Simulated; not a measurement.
# Ewald energy of fcc rhodium and its pressure from the ion-sphere model

My plane-wave run on face-centred cubic rhodium lists an Ewald energy, a quantity no experiment measures. A wrong valence charge or cell volume would show up in it at once, so I want to know by hand how large it should be, and how hard this term alone pulls the crystal together.

## What the term contains

For one ion of charge $Ze$ in a cell of volume $V_a$, every Fourier component of the ionic charge density is $Ze/V_a$. The ion-ion energy per cell is then

$$E=\frac{V_a}{2\varepsilon_0}\sum_{\mathbf G\neq 0}\frac{(Ze/V_a)^2}{G^2}-(\text{self-energy of the point ion}).$$

The sum and the self-energy both diverge; their difference is finite, and Ewald's method evaluates it. The $\mathbf G=0$ term is missing because the diverging parts of the ion-ion, ion-electron and electron-electron energies cancel in a neutral cell, and the code drops all three. A uniform charge density has only a $\mathbf G=0$ component, so dropping that term from the ionic part amounts to adding a background of density $-\rho$, with $\rho=Ze/V_a$. The problem is now one of point ions in a uniform background.

## From cell to sphere

I replace the Wigner-Seitz cell by a neutral sphere of the same volume, with the ion at its centre. By Gauss's law such a sphere has no field outside, so separate spheres don't interact and one sphere gives the whole energy. This is the only approximation. Real spheres of this size would bulge through the faces of the cells and leave the corners empty.

With $\rho=3Ze/4\pi r_s^3$, the attraction between the ion and its background is

$$E_1=-\frac{Ze}{4\pi\varepsilon_0}\int_0^{r_s}\frac{\rho\,4\pi r^2}{r}\,dr=-\frac{3}{2}\,\frac{Z^2e^2}{4\pi\varepsilon_0 r_s}.$$

For the self-energy of the background I build the sphere shell by shell. The charge already inside $r$ has magnitude $Ze\,r^3/r_s^3$, and the next shell adds $3Ze\,r^2dr/r_s^3$:

$$E_2=\frac{Z^2e^2}{4\pi\varepsilon_0}\,\frac{3}{r_s^6}\int_0^{r_s}r^4\,dr=\frac{3}{5}\,\frac{Z^2e^2}{4\pi\varepsilon_0 r_s}.$$

Together,

$$E=E_1+E_2=-\frac{9}{10}\,\frac{Z^2e^2}{4\pi\varepsilon_0 r_s}.$$

Since $r_s\propto V_a^{1/3}$, the energy goes as $V_a^{-1/3}$, and

$$P=-\frac{dE}{dV_a}=\frac{E}{3V_a}.$$

## Numbers

The volume is the computed one from the relaxation, whose starting structure came from the Crystallography Open Database. The charge belongs to the data set: it counts the 4s and 4p electrons as valence along with the nine outer ones.

| quantity | symbol | value | unit | origin |
| --- | --- | --- | --- | --- |
| volume an atom | $V_a$ | 13.716 | Å³ | computed [1] |
| valence charge of the Rh pseudo-ion | $Z$ | 17 | e | property of the data set used in the run |

[1] Computed: unnamed code, plane-wave PAW DFT, r2SCAN; relaxation of a reference phase for chemical potentials.

Constants: $e^2/4\pi\varepsilon_0$ = 14.4 eV Å; 160.22 GPa per eV/Å³.

The runs behind the computed values (settings):

| task | program | k mesh | cutoff | occupations | volume an atom (Å³) |
| --- | --- | --- | --- | --- | --- |
| relaxation | unnamed code | 17×17×17 | 500 eV | fermi-dirac 0.05 eV | 13.716 |

The radius of the sphere:

$$r_s=\left(\frac{3V_a}{4\pi}\right)^{1/3}=\left(\frac{3\times13.716\ \text{Å}^3}{4\pi}\right)^{1/3}=1.4850\ \text{Å}.$$

The attraction of the ion to its sphere:

$$E_1=-1.5\times17^2\times\frac{14.4\ \text{eV Å}}{1.4850\ \text{Å}}=-4203.6\ \text{eV}.$$

The self-energy of the sphere:

$$E_2=0.6\times17^2\times\frac{14.4\ \text{eV Å}}{1.4850\ \text{Å}}=1681.5\ \text{eV}.$$

The electrostatic energy per atom:

$$E=-4203.6\ \text{eV}+1681.5\ \text{eV}=-2522.1\ \text{eV}.$$

And the pressure, with 1 eV/Å³ = 160.22 GPa:

$$P=\frac{-2522.1\ \text{eV}}{3\times13.716\ \text{Å}^3}\times160.22\ \frac{\text{GPa}}{\text{eV/Å}^3}=-9820\ \text{GPa}.$$

The negative sign means that this term pulls the crystal inward.

## Against the lattice sum

| quantity | estimate | reference | unit | estimate less reference |
| --- | --- | --- | --- | --- |
| electrostatic energy an atom, against the Ewald sum of the run | −2522.1 | −2510.6 (a) | eV | −12 (−0.5 %) |

(a) Full calculation, as in [1].

The reference is the Ewald sum of the same run, at the same volume and charge. The functional therefore enters both values only through the volume, and what I am testing is the replacement of the cell by a sphere. My estimate is too low by 12 eV, or 0.5 %. Rounding in the constant and the radius accounts for only a tenth or two of an eV.

The sign can be shown. I spread each ion's charge uniformly over a ball of radius $r_s$. In units of $Z^2e^2/4\pi\varepsilon_0r_s$:

- The balls and the background together have a field energy that cannot be negative. It includes a self-energy of $3/5$ for each ball, which the point-ion energy does not count, so I subtract it.
- Shrinking a ball back to a point changes its potential only inside the ball. Its attraction to the background there goes from $-6/5$ to $-3/2$, a change of $-3/10$.
- The repulsion between ions can only rise on shrinking, and does so only where balls overlap.

The energy of the lattice is therefore at least $-3/5-3/10=-9/10$. The ion-sphere value is a lower bound, the one known by the names of Lieb and Narnhofer. The miss consists of the two positive pieces left out: the field energy of the balls in the background, and the extra repulsion from their overlap.

The pressure inherits the same fractional error, because the exact lattice energy also scales as $V_a^{-1/3}$ when the crystal is dilated uniformly.

## What this says about rhodium

The small miss says that rhodium's face-centred cell is nearly a sphere. It says almost nothing about the metal's bonding. Any element on this lattice would show the same percentage, and rhodium enters only through its volume and the chosen $Z$. With the 4s and 4p electrons put into the core, $Z$ would be 9, and the $Z^2$ law would cut the term to less than a third, for the same metal.

Nor is the pressure a stress the crystal has to bear. In the solid the electrons gather around the ions instead of forming a uniform background, and the Hartree and ion-electron terms cancel most of this pull. The kinetic and exchange-correlation energies together balance the rest. Only the sum of the Ewald, Hartree and ion-electron terms is free of the convention for $\mathbf G=0$.

As a check on the output line, the sphere is ample. For choosing between crystal structures it is useless: it gives every structure the same energy at a given volume, and its error of 12 eV far exceeds the differences between structures of a metal, which are roughly a few tenths of an eV per atom or less. For those the exact lattice sum is needed.

Run time: 25 s on 1 thread of Arm Neoverse V2, shared host (cell relaxation, r2SCAN, Rh, 1 atom, k-mesh 17×17×17, cutoff 500 eV).
